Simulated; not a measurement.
# The antisite C_Si (site 2) in SiC (P6_3mc) at charge +2, part 2 of 2

One charge state (+2) of a antisite in SiC (P6_3mc), run in a cell of 108 host atoms with 1 Si taken out and 1 C put in.

Plane-wave PAW DFT, r2SCAN; relaxation and single points of a defect supercell at fixed charge in a uniform background.

So far: Set-up; Geometry, r2SCAN.

### 2. Geometry, r2SCAN (continued)

Level of this step: plane-wave PAW DFT, r2SCAN; relaxation of all atoms of a defect supercell at fixed charge in a uniform background; PAW set soft_1.

Relaxation path:

```tsv
step	energy less that of the first step (eV)	largest force component (eV/Å)
1	0.0000	2.8815
2	-3.4914	1.8107
3	-4.7861	0.2370
4	-4.7894	0.2523
5	-4.7993	0.0453
6	-4.7996	0.0110
```

The atoms that moved most (Å, from the sites as typed, ahead of the random displacement, the mean shift of all atoms taken out):

```tsv
atom	dx	dy	dz	length
C59	-0.010	0.005	0.212	0.212
C93	-0.161	-0.099	-0.067	0.201
C45	0.005	0.188	-0.067	0.200
C57	0.158	-0.091	-0.066	0.193
Si49	0.048	-0.026	-0.034	0.065
Si89	-0.022	0.012	0.048	0.054
Si53	0.007	0.012	0.051	0.053
Si101	-0.008	-0.014	0.051	0.053
```

The largest force component ends at 0.0110 eV/Å, within the tolerance of 0.02 eV/Å. The energy fell by 4.80 eV, counted from the randomly displaced start.

Neighbours of C51 at the end:

```tsv
atom	distance (Å)
C59	1.671
C93	1.677
C45	1.682
C57	1.708
Si89	3.016
Si101	3.033
Si49	3.034
Si53	3.035
Si37	3.036
Si85	3.036
Si87	3.039
Si39	3.040
Si99	3.045
Si3	3.047
Si63	3.052
Si15	3.052
```

Among the atoms that came to bonding distance: C45–C51 1.68 Å (from 1.88); C57–C51 1.71 Å (from 1.88); C59–C51 1.67 Å (from 1.89).

### 3. Levels and charges at this geometry

The relaxed structure is kept and the sampling changed to a 2×2×2 shifted mesh. This run also reports how far each state near the gap is spread, and the spin density at the nuclei.

The sampling is now a 2×2×2 shifted mesh.

Input file qp2_M2.point/input.yaml:

```yaml
crystal:
  checkpoint: "../qp2_M2.relax.run"
  host: checkpoint
total_charge: 2
basis:
  ecutwfc: 500
  xc_grid: 2
hamiltonian:
  xc: r2scan
  pseudopotentials: { kind: paw, paw: { folder: soft_1 } }
kpoints:
  mp_grid: { grid: [2, 2, 2], shift: [0.5, 0.5, 0.5] }
magnetization:
  spin_polarized: true
  initial_magnetization: 2
  spin_locking: { lock_magnetization: hard }
scf:
  occupations: { method: fermi_dirac, width: 0.01 }
  max_iter: 100
output:
  forces: true
  eigenvalues: true
  charged_corrections:
    epsilon: [7.09, 7.09, 7.35]
    static_epsilon: [10.43, 10.43, 10.95]
    defect_position: [0.555556, 0.444444, 0.666501]
  eigenstates: { localisation: true }
  populations: true
  efg: {}
  band_densities: [{ bands: [v1, v1] }, { bands: [c1, c1] }]
  write_density: true
  write_potential: true
  volumetric_format: npy
checkpoint:
  read: "../qp2_M2.relax.run"
  write: "../qp2_M2.point.run"
  compress: false
  write_wavefunctions: false
  write_every: 100000
```

Run with:

```console
> dft run input.yaml --threads 8 --pin off --max-ram 15073MiB --backend cpu --events-out ev --progress --plain --runs-dir out
```

Numbers of over 12 decimals in the logs are rounded to 6 here.

Log:

```text
[...]
crystal.checkpoint: the structure is that of <dir>, a `relax` run, at its step 6: its result, under r2scan at a charge of 2 e; 108 atoms read, 0 with a starting moment; crystal.structure_sha256 for this input is
[...]
Crystal: 108 atoms, lattice volume = 1116.095 Å³
Basis set: ecut = 500 eV, 28399 PW (Γ), exchange–correlation on 144×144×240 points (8 copies of the dense FFT grid, shifted against one another)
Bands: 324, of which v1, the nominal top of the filled ones, is band 215 counted from 1 (214 counted from 0)
Symmetry: 1 space group operations
[...]
k-points: 4 of 8 (time reversal used)
[...]
Stability of the state it starts from, as read at its close in the collinear treatment: not read, because the mixer in use, unlike msr1, does not test its closes by its own steps (another_mixer); its run was given moments
Starting moments: Σ|m| = 2 μB on 108 of 108 sites; this step starts from the density that it was given
[...]
SCF iter  10: F=-47758.837144 eV  HF=-47758.837144 eV  |F-HF|=1.65e-8  |Δ(HF+E_count)|=   9.11e-8  Δρ=1.24e-6 (↑1.24e-6 ↓1.17e-6)  dr2=4.54e-8  dr2_τ=2.35e-10  dr2_m=4.15e-10  M=2.000 μB ∫|m|=2.275 μB  ethr=2.33e-11  ⟨swp⟩=13.1  Hψ=15990  notcnv=0
SCF 1 converged in 10 iterations: F = -47758.837144 eV  dr2 = 4.54e-8
[...]
this state was not tested for a lower state beside it, because the mixer in use, unlike msr1, does not test its closes by its own steps (another_mixer; see scf.mixing.algorithm and scf.lower_state_search)
SCF converged after 10 iterations
Magnetization: 2.0000 μB (216.0000 up, 214.0000 down)
Absolute magnetization: 2.2804 μB (∫|ρ↑−ρ↓|, with the PAW one-centre terms)
[...]
Per-site moments (μB) at R_I (Å): [(0.000937231, 0.776710), (0.00100886, 0.776989), (0.00070886, 0.774011), [... 105 left out ...]
Free energy (F): -47758.837144 eV
[...]
Internal energy: -47758.836427 eV  (E = F + TS)
E sigma→0 (E₀):  -47758.836785 eV
Entropy (-TS):   -0.000717 eV (-0.007 meV/atom)
Fermi energy:    9.132543 (↑ 10.608367, ↓ 9.045050) eV
[...]
--- Forces (eV/Å), atoms counted from 1 ---
  atom   1  Si    -0.10085048     0.05464749     0.00963457
  atom   2  Si     0.11316199    -0.06222676     0.00146747
  [... 34 atoms left out ...]
  atom  37  Si    -0.10451121     0.03989814    -0.00030050
  [... 7 atoms left out ...]
  atom  45  C      0.06721516    -0.15353568    -0.08405753
  [... 3 atoms left out ...]
  atom  49  Si    -0.10378358     0.03785586     0.02047545
  [... 1 atom left out ...]
  atom  51  C     -0.25554411     0.10819480     0.08169595
  [... 5 atoms left out ...]
  atom  57  C      0.17329167    -0.08392826    -0.04622933
  [... 1 atom left out ...]
  atom  59  C      0.16631794    -0.07970418    -0.03429683
  [... 25 atoms left out ...]
  atom  85  Si    -0.10145403     0.04476595    -0.02149305
  [... 3 atoms left out ...]
  atom  89  Si    -0.09290714     0.05185913     0.08856267
  [... 3 atoms left out ...]
  atom  93  C      0.19428467     0.07185439    -0.07532948
  [... 7 atoms left out ...]
  atom 101  Si    -0.11531685     0.05700847     0.03875071
  [... 7 atoms left out ...]
  max |Σ_I F_I| component: 5.31e-2 eV/Å
--- PAW observables at the nuclei: V_zz in 10²¹ V/m², potentials from the cell's mean, atoms counted from 1 ---
  [... 72 lines on atoms farther from the defect left out ...]
  atom  37  Si V_zz =    +0.641467   η = 0.8349   by run symmetry: allowed
            electrostatic potential = -1361.369198 V   contact ρ = 12851.003623 e/Å³   contact ρ_s (e/Å³): all electrons -0.093604, valence -0.089360
  [... 14 lines on atoms farther from the defect left out ...]
  atom  45  C  V_zz =    +2.221985   η = 0.0339   by run symmetry: allowed
[...]
atom  49  Si V_zz =    +0.515346   η = 0.9603   by run symmetry: allowed
[...]
atom  51  C  V_zz =    +0.195693   η = 0.3287   by run symmetry: allowed
[...]
atom  57  C  V_zz =    +2.272103   η = 0.1108   by run symmetry: allowed
[...]
atom  59  C  V_zz =    +2.155129   η = 0.1228   by run symmetry: allowed
[...]
atom  85  Si V_zz =    +0.650505   η = 0.7806   by run symmetry: allowed
[...]
atom  89  Si V_zz =    +0.605123   η = 0.4898   by run symmetry: allowed
[...]
atom  93  C  V_zz =    +2.199463   η = 0.0337   by run symmetry: allowed
[...]
atom 101  Si V_zz =    +0.670387   η = 0.2334   by run symmetry: allowed
[...]
F Makov-Payne    = n/a  (the rows are of the electrons' constant alone; dft place-levels tells what screens the charge)
[...]
--- Band table (eV; the first three rows and the last of 8) ---
[...]
[... further k-points left out ...]
--- Löwdin populations: 108 sites ---
  site symbol       q [e]    m [muB]
     0     Si      2.9178    -0.0055
     1     Si      2.9231    -0.0047
  [... 34 atoms left out ...]
    36     Si      2.9448    -0.0058
  [... 7 atoms left out ...]
    44      C      4.6655     0.0502
  [... 3 atoms left out ...]
    48     Si      2.9434    -0.0060
  [... 1 atom left out ...]
    50      C      3.8843    -0.0045
  [... 5 atoms left out ...]
    56      C      4.6722     0.0533
  [... 1 atom left out ...]
    58      C      4.6683     0.0532
  [... 25 atoms left out ...]
    84     Si      2.9452    -0.0058
  [... 3 atoms left out ...]
    88     Si      2.9569    -0.0054
  [... 3 atoms left out ...]
    92      C      4.6637     0.0510
  [... 7 atoms left out ...]
   100     Si      2.9574    -0.0055
  [... 7 atoms left out ...]
  spilling = 0.009849 (of n_electrons = 430.000000)
--- Band densities, each state counted as filled ---
  window                                       electrons  max residual (eV)  cut levels
  bands: [v1, v1]                    1.000000 + 1.000000             8.4e-5           0
  bands: [c1, c1]                    1.000000 + 1.000000             8.3e-5           0
```

It took 4.5 min on 8 threads of Arm Neoverse V1, shared host; peak memory 11 GiB.

Reading the cycles: dr2 is the Hartree energy of the density residual (eV), the measure of convergence; HF is the Harris–Foulkes estimate of the energy, which meets the free energy F at convergence.

Under r2SCAN at a 2×2×2 shifted mesh the largest force component on this structure is 0.26 eV/Å, so it isn't at rest in these settings.

States next to the filling edge at the first k-point, on the run's own zero (eigenstates.tsv). The participation number counts the atoms that a state is spread over, of 108; bands count from 0.

```tsv
spin	band	energy (eV)	occupation	participation	largest share on	share
down	209	8.589	1.00	77.5	C60	0.02
down	210	8.620	1.00	75.5	C45	0.03
down	211	8.743	1.00	73.0	C79	0.02
down	212	8.861	1.00	75.2	C19	0.02
down	213	8.877	1.00	71.7	C93	0.03
down	214	9.003	0.98	81.6	C93	0.02
down	215	9.142	0.00	78.9	C93	0.03
down	216	12.168	0.00	99.9	Si87	0.02
down	217	12.219	0.00	94.7	Si28	0.02
down	218	12.469	0.00	95.3	Si39	0.02
down	219	12.534	0.00	91.9	Si87	0.02
up	210	8.563	1.00	75.4	C45	0.03
up	211	8.698	1.00	73.0	C79	0.02
up	212	8.802	1.00	75.6	C19	0.02
up	213	8.816	1.00	71.9	C93	0.03
up	214	8.958	1.00	82.0	C93	0.02
up	215	9.073	1.00	80.1	C93	0.02
up	216	12.150	0.00	99.7	Si87	0.02
up	217	12.201	0.00	94.9	Si28	0.02
up	218	12.451	0.00	95.2	Si39	0.02
up	219	12.515	0.00	92.0	Si87	0.02
up	220	12.727	0.00	104.6	C51	0.01
```

Under r2SCAN at the first k-point of a 2×2×2 shifted mesh, the highest filled state is spin up, spread over 80 of 108 atoms, and the lowest empty one, 0.07 eV above it, is spin down, spread over 79 of 108 atoms.

Valence electrons by atom (Löwdin), nearest atoms first, with the excess over far atoms of the same element, which can also hold differences between inequivalent host sites (the log counts sites from 0):

```tsv
atom	distance from the centre (Å)	electrons	excess
C51	0.02	3.884	-1.069
C59	1.68	4.668	-0.285
C93	1.68	4.664	-0.289
C45	1.69	4.665	-0.287
C57	1.69	4.672	-0.281
Si49	3.02	2.943	0.011
Si89	3.03	2.957	0.025
Si101	3.03	2.957	0.025
```

The atoms' spheres hold 1.41 of the 2 μB, none over 0.03 μB.

Contact couplings A = (2/3) μ0 ge μB gN μN ρs / (2S h), for each element's most abundant magnetic isotope:

```tsv
atom	isotope	distance from the centre (Å)	contact spin density (e/Å³)	A (MHz)
Si63	29Si	3.04	-0.0946	6.2
Si15	29Si	3.04	-0.0943	6.2
Si101	29Si	3.03	-0.0942	6.2
Si53	29Si	3.04	-0.0941	6.2
Si85	29Si	3.03	-0.0941	6.2
Si37	29Si	3.04	-0.0936	6.2
Si49	29Si	3.02	-0.0931	6.1
Si87	29Si	3.05	-0.0925	6.1
Si39	29Si	3.05	-0.0919	6.0
Si99	29Si	3.04	-0.0886	5.8
```

Spin density in the ac plane at fractional y = 0.444, through the centre, with atoms of Si and C within 0.45 Å of it.

Ten even steps from '0' (-0.15 × 1e-2 e/Å³) to '9' (2.08 × 1e-2 e/Å³), each cell a mean:
```
00000000000000000000000000
00000000001000000001000000
12210000013210000122200000
12210000023210000123200000
00000000000000000000000000
00000000011000000110000000
11100000123210001222100001
12110001233210001233210001
00000110011100110011000100
00012431000125741000014421
00025874100148984100149852
10013575200012353100124773
00000111000000000000001111
01100000001100000011000000
12210000012210000122100000
12211000012210000112210000
00000010000000100000000100
00001332100001331000012321
10013664100014663100125752
00013553100124642100135532
00001110000001110000011110
11100000011000000011000000
23210000123100000132100001
23210000123100000132100001
```
Columns run along a (9.2 Å), rows up along c (15.1 Å). Atoms in or near the plane, at fractional coordinates: Si at (0.22, 0.33), Si at (0.23, 0.67), C at (0.22, 0.21), C at (0.22, 0.54), Si at (0.55, 0.33), C at (0.56, 0.67), C at (0.55, 0.21), C at (0.55, 0.56), Si at (0.89, 0.33), Si at (0.88, 0.67), C at (0.89, 0.21), C at (0.89, 0.54).

Electrostatic potential energy in the ac plane at fractional y = 0.444, through the centre, with atoms of Si and C within 0.45 Å of it. With pseudopotentials it is smooth inside the atoms' cores, unlike the true potential.

Ten even steps from '0' (-33 eV) to '9' (13 eV), each cell a mean:
```
87889999887899999877899999
99999999999999999999999999
98899999988899999988999999
76789999876789999876899999
87789999877789999877899999
99999999999999999999999999
99997557898998789989985568
89972342588872005888833425
89973333699984126999842326
99998667999996458999986578
99984004898971005899961027
77786225876786458877873147
87789999887899999877899999
99999999999999999999999999
99987557899986557999975568
89862442689852533799833525
89973333799862324899842326
99998668999997668999987679
99984004899972006999961027
87786225877784227877873248
87789999887899999877899999
99999999999999999999999999
98899999988999999988999999
77789999877789999877899999
```
Columns run along a (9.2 Å; values clipped at the 3rd and 97th percentile), rows up along c (15.1 Å). Atoms in or near the plane, at fractional coordinates: Si at (0.22, 0.33), Si at (0.23, 0.67), C at (0.22, 0.21), C at (0.22, 0.54), Si at (0.55, 0.33), C at (0.56, 0.67), C at (0.55, 0.21), C at (0.55, 0.56), Si at (0.89, 0.33), Si at (0.88, 0.67), C at (0.89, 0.21), C at (0.89, 0.54).

Valence density in the ac plane at fractional y = 0.444, through the centre, with atoms of Si and C within 0.45 Å of it. It is the smooth field of the valence electrons, not physical close to the nuclei.

Ten even steps from '0' (0.0 e/Å³) to '9' (1.6 e/Å³), each cell a mean:
```
11110000011100000111100000
11100000011100000011000000
23310000123210000233200001
34420000134310001244210001
12110000012100000112100000
11100000011100000111000000
22221111222222222222211111
22222001232347886333321012
10011111110126874101111111
00013553100025863100125642
11137997311248996211259984
21236886321235554211258874
11111111111110001111111111
11100000011100000111000000
22221111222221111222211112
22222001222221012222221012
10111111110111111100111111
00013553100014652100125642
11136997311148995211259984
21236886321247885311257874
11111111111111111111111111
11100000011100000011000000
23310000133210000233200001
34420000234310001244210001
```
Columns run along a (9.2 Å), rows up along c (15.1 Å). Atoms in or near the plane, at fractional coordinates: Si at (0.22, 0.33), Si at (0.23, 0.67), C at (0.22, 0.21), C at (0.22, 0.54), Si at (0.55, 0.33), C at (0.56, 0.67), C at (0.55, 0.21), C at (0.55, 0.56), Si at (0.89, 0.33), Si at (0.88, 0.67), C at (0.89, 0.21), C at (0.89, 0.54).

From the caveats of place-levels on the r2SCAN run of this state at a 2×2×2 shifted mesh, each cut to its opening words:

- charge +2 (2 μB): it parts from the run at its places by a charge that spreads by about 3.3 Å along one vector (1.4 Å or more is wide), by its potential at epsilon [7.09, 7.09, [...]
- charge +2 (2 μB): its alignment with the host at atomic sites is doubtful: the mean over the far sites moves by +0.1518 eV from their farther parts to their nearer, more than [...]
- charge +2 (2 μB): the host's ions (past the first shell or, of a walk that freed a part, those that it held) aren't shown at rest: they stand up to 0.058 Å off their sites, 0.89 [...]
- charge +2 (2 μB): its sublattices stand up to 0.0174 Å off the host's, which by the two runs' forces adds about +0.03 eV to its energy against the host's, and moves the band [...]
- charge +2 (2 μB): its moments are held at its close (magnetization.spin_locking), by a field of 0.087 eV a Bohr magneton, and its energy and levels are of the state that this [...]
- charge +2 (2 μB): flagged: stability check not made

### 4. Summary of results

- charge: +2
- total moment: 2.00 μB, locked in the input
- energy over the lowest state of this charge, uncorrected: 0.08 eV
- energy gained in the first finished relaxation of this state as set up: 4.80 eV, from the randomly displaced start
- largest displacement from the ideal sites: 0.21 Å
- neighbours of C51: C 1.67, C 1.68, C 1.68, C 1.71, Si 3.02, Si 3.03, Si 3.03, Si 3.04, Si 3.04, Si 3.04, Si 3.04, Si 3.04, Si 3.05, Si 3.05 Å
- move of C51 off its site: 0.02 Å
- highest filled state at the first k-point: spin up, spread over 80 of 108 atoms
- lowest empty state at the first k-point: 0.07 eV above it, spin down, spread over 79 of 108 atoms

At charge +2 the cell relaxes by 4.80 eV from its start (a figure that depends in part on that start) in its first finished relaxation; after the last one (r2SCAN) atoms stand up to 0.21 Å from the ideal sites; at the first k-point the highest filled state is spread over 80 of 108 atoms and the lowest empty one lies 0.07 eV above it. place-levels (r2SCAN) holds charge +2 at 0 μB (lowest) and 2 μB (0.08 eV over the lowest), and puts (+2/+1) at 0.00 eV (with band filling) above the valence top, with a gap of 2.37 eV. Another run of this charge, with another spin or start, lies 0.08 eV lower under r2SCAN at a 2×2×2 shifted mesh, a margin that sampling or further relaxation can turn. The energy fell by 4.800 eV from the randomly displaced start; against the sites as typed, C59 ends farthest off, by 0.21 Å, once the mean shift is taken out. Under r2SCAN the spin or a carrier reads as spread out; as far as it is, those hyperfine couplings shrink as the cell grows and aren't those of a centre alone. Keep in mind: r2SCAN makes the gap too small and tends to spread out bound carriers; force components of up to 0.26 eV/Å remain in a run at the final settings.

[Logs are printed without paths, hosts, clocks, repeated set-up lines and the standing remarks that a program may print on its own settings, such as how far it seeks lower states.]

[Hosts, paths, dates, database ids (printed as entryN), source tags and the programs' standing remarks are cut or masked in the printed files.]

[A defect's name tells the site on which it was built; relaxed atoms can leave that site.]

[For some hosts the program warned that the k-mesh of the response run may be too coarse for force constants and the static dielectric constant; such warnings are not shown here.]
